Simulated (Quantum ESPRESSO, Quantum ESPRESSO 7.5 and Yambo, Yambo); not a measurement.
# TlCl (Fm-3m): G0W0 on several meshes in Yambo

Aim: the GW shift of TlCl (Fm-3m) against the k mesh.

Method: LDA and many-body steps on it, plane waves, in Quantum ESPRESSO 7.5 and Yambo 5.3.0.

Most raw output is cut from this account.

## Step 1: The structure

Symmetry: Fm-3m, No. 225, cubic system. Conventional cell: a = 6.439 Å, b = 6.439 Å, c = 6.439 Å, α = 90.00°, β = 90.00°, γ = 90.00°. Nearest to Tl lie 6 Cl at 3.22 Å. Nearest to Cl lie 6 Tl at 3.22 Å. Farther neighbours and most contacts between anions are not listed.

The cell and positions are those that the Materials Project relaxed with its own functionals (PBE, PBE+U or r2SCAN), kept fixed. This is not the form that TlCl usually takes at ambient conditions. Spin-orbit coupling is left out unless a step names it.

## Step 2: Empty states on the mesh, 4×4×4 mesh, 438 bands

This step: Quantum ESPRESSO 7.5; DFT, LDA, plane waves, norm-conserving pseudopotentials.

The sums over transitions need many empty states on a uniform mesh; this step solves for them.

pw.in reads:

```
&control
  calculation = 'nscf'
  prefix = 'x'
  outdir = 'o'
  pseudo_dir = 'pseudo'
/
&system
  ibrav = 0
  nat = 2
  ntyp = 2
  ecutwfc = 54.0
  nbnd = 438
  force_symmorphic = .true.
/
&electrons
  conv_thr = 1e-9
  electron_maxstep = 80
  diago_full_acc = .true.
  diago_thr_init = 5e-6
/
ATOMIC_SPECIES
  Tl 204.38 Tl.upf
  Cl 35.45 Cl.upf
CELL_PARAMETERS angstrom
  0.0000000000 3.2195507644 3.2195507644
  3.2195507644 0.0000000000 3.2195507644
  3.2195507644 3.2195507644 0.0000000000
ATOMIC_POSITIONS crystal
  Tl 0.0000000000 0.0000000000 0.0000000000
  Cl 0.5000000000 0.5000000000 0.5000000000
K_POINTS automatic
  4 4 4 0 0 0
```

The run is started by

```bash
$ OMP_NUM_THREADS=1 mpirun -n 4 pw.x -nk 4 -in pw.in > pw.out
```

It took 55 s on 4 MPI ranks of Arm Neoverse V1, shared host; peak memory 0.74 GiB; 3.7 min of CPU time.

Numbers from this step:

* gap: 2.175 eV
* k of the valence top: 0, 0, -0.5
* k of the conduction bottom: 0, 0, -0.5
* least direct gap: 2.175 eV
* k points computed: 8
* lowest point of the top converged band, above the valence top: 190.6815 eV

On this mesh the gap is 2.175 eV.

The density comes from a self-consistent run that is not shown.

## Step 3: Conversion and set-up

This step: Yambo 5.3.0; conversion and set-up on LDA, plane waves, norm-conserving pseudopotentials.

The states are converted to the many-body program's format and the q mesh is built.

The run is started by

```bash
$ (cd o/x.save; p2y > p2y.log; mv SAVE ../..); yambo > setup.log
```

## Step 4: 4×4×4

Now the one-shot GW correction: screening in the RPA, then the self-energy of the levels asked for.

This step: G0W0 on LDA, plane waves, norm-conserving pseudopotentials.

gw2.in reads:

```
HF_and_locXC
gw0
dyson
ppa
em1d
rim_cut
RandQpts= 1000000
RandGvec= 1 RL
EXXRLvcs= 54 Ry
VXCRLvcs= 216 Ry
Chimod= "HARTREE"
% BndsRnXp
 1 | 184 |
%
NGsBlkXp= 10.5 Ry
% LongDrXp
 1 | 1 | 1 |
%
% GbndRnge
 1 | 184 |
%
DysSolver= "n"
ExtendOut
PPAPntXp= 27.21138 eV
% QPkrange
 3 | 3 | 9 | 12 |
 1 | 1 | 9 | 12 |
%
```

The run is started by

```bash
$ OMP_NUM_THREADS=1 mpirun -n 4 yambo -F gw2.in -J gw2 -C gw2 > gw2.log
```

This step gave:

```yaml
g0w0_gap_on_the_points_computed: 3.927 eV
starting_gap_on_the_mesh: 2.175 eV
k_of_the_valence_top: 0, 0, -0.5
k_of_the_conduction_bottom: 0, 0, -0.5
least_direct_g0w0_gap_on_the_computed_points: 3.927 eV
z_at_the_valence_top: 0.8002
z_at_the_conduction_bottom: 0.8393
```

The gap on the mesh goes from 2.18 eV to 3.93 eV, a correction of +1.75 eV.

## Step 5: Empty states on the mesh, 2×2×2 mesh, 184 bands

This step: Quantum ESPRESSO 7.5; DFT, LDA, plane waves, norm-conserving pseudopotentials.

Changes to pw.in since step 2:

```diff
@@ -11,3 +11,3 @@
   ecutwfc = 54.0
-  nbnd = 438
+  nbnd = 184
   force_symmorphic = .true.
@@ -31,2 +31,2 @@
 K_POINTS automatic
-  4 4 4 0 0 0
+  2 2 2 0 0 0
```

The run is started by

```bash
$ OMP_NUM_THREADS=1 mpirun -n 4 pw.x -nk 4 -in pw.in > pw.out
```

Run time: 7.6 s. Hardware: 4 MPI ranks; peak memory 0.33 GiB; 30 s of CPU time.

This step gave:

- gap: 2.175 eV
- k of the valence top: 0, 0, -0.5
- k of the conduction bottom: 0, 0, -0.5
- least direct gap: 2.175 eV
- k points computed: 3
- lowest point of the top converged band, above the valence top: 103.1415 eV

On this mesh the gap is 2.175 eV.

## Step 6: Conversion and set-up

This step: Yambo 5.3.0; conversion and set-up on LDA, plane waves, norm-conserving pseudopotentials.

The run is started by

```bash
$ (cd o/x.save; p2y > p2y.log; mv SAVE ../..); yambo > setup.log
```

## Step 7: 2×2×2

This step: G0W0 on LDA, plane waves, norm-conserving pseudopotentials.

gw10.in, as its differences from gw2.in of step 4:

```diff
@@ -25,3 +25,3 @@
 % QPkrange
- 3 | 3 | 9 | 12 |
+ 2 | 2 | 9 | 12 |
  1 | 1 | 9 | 12 |
```

The run is started by

```bash
$ OMP_NUM_THREADS=1 mpirun -n 4 yambo -F gw10.in -J gw10 -C gw10 > gw10.log
```

This step gave:

```yaml
g0w0_gap_on_the_points_computed: 3.674 eV
starting_gap_on_the_mesh: 2.175 eV
k_of_the_valence_top: 0, 0, -0.5
k_of_the_conduction_bottom: 0, 0, -0.5
least_direct_g0w0_gap_on_the_computed_points: 3.674 eV
z_at_the_valence_top: 0.7936
z_at_the_conduction_bottom: 0.8290
```

Against G0W0 in Yambo (4×4×4 mesh, 184 bands, screening to 142.9 eV, Godby-Needs plasmon pole), the gap moves by −0.253 eV.

## Step 8: The runs together

```csv
run,mesh,bands,screening cutoff (eV),DFT gap (eV),gap on the mesh (eV),direct (eV)
4×4×4,4×4×4,184,142.9,2.175,3.927,3.927
2×2×2,2×2×2,184,142.9,2.175,3.674,3.674
```

## Step 9: Results

- 4×4×4: 3.927 eV
- 2×2×2: 3.674 eV
- known limits: not at the basis limit; exchange with frozen shells missing; no spin-orbit coupling; coarse k mesh

**Reading.** 2×2×2: −0.253 eV against 4×4×4. Bands and cutoff are finite, so the gap is not at the basis limit. The miss can reach some tenths of an eV and take either sign; the mesh is an error of its own. In the G0W0 runs levels were corrected at 2 k points alone, so a gap called «on the mesh» is the least over those, and an edge elsewhere would be missed. Where an edge is built on 6p states of lead, bismuth or thallium, scalar-relativistic gaps usually stand too wide, by a few tenths to over one eV. The norm-conserving file of at least one element keeps a d shell over frozen s and p shells of the same row. Exchange with those shells is missing from the self-energy, an error of 0.3 to 0.9 eV in cases checked, whose sign depends on which edge lies on those atoms. The many-body steps are scalar-relativistic: spin-orbit coupling is not in them.

[Paths, hosts, dates, memory and timing lines, banners, echoed tables and standing remarks are left out of the program output.]

[Logs are printed without paths, hosts, clocks, repeated set-up lines and the standing remarks that a program may print on its own settings, such as how far it seeks lower states.]

[Runs of the session that timed out or met a known fault of the program may be left out.]

[Hosts, paths, dates, database ids (printed as entryN), source tags and the programs' standing remarks are cut or masked in the printed files.]
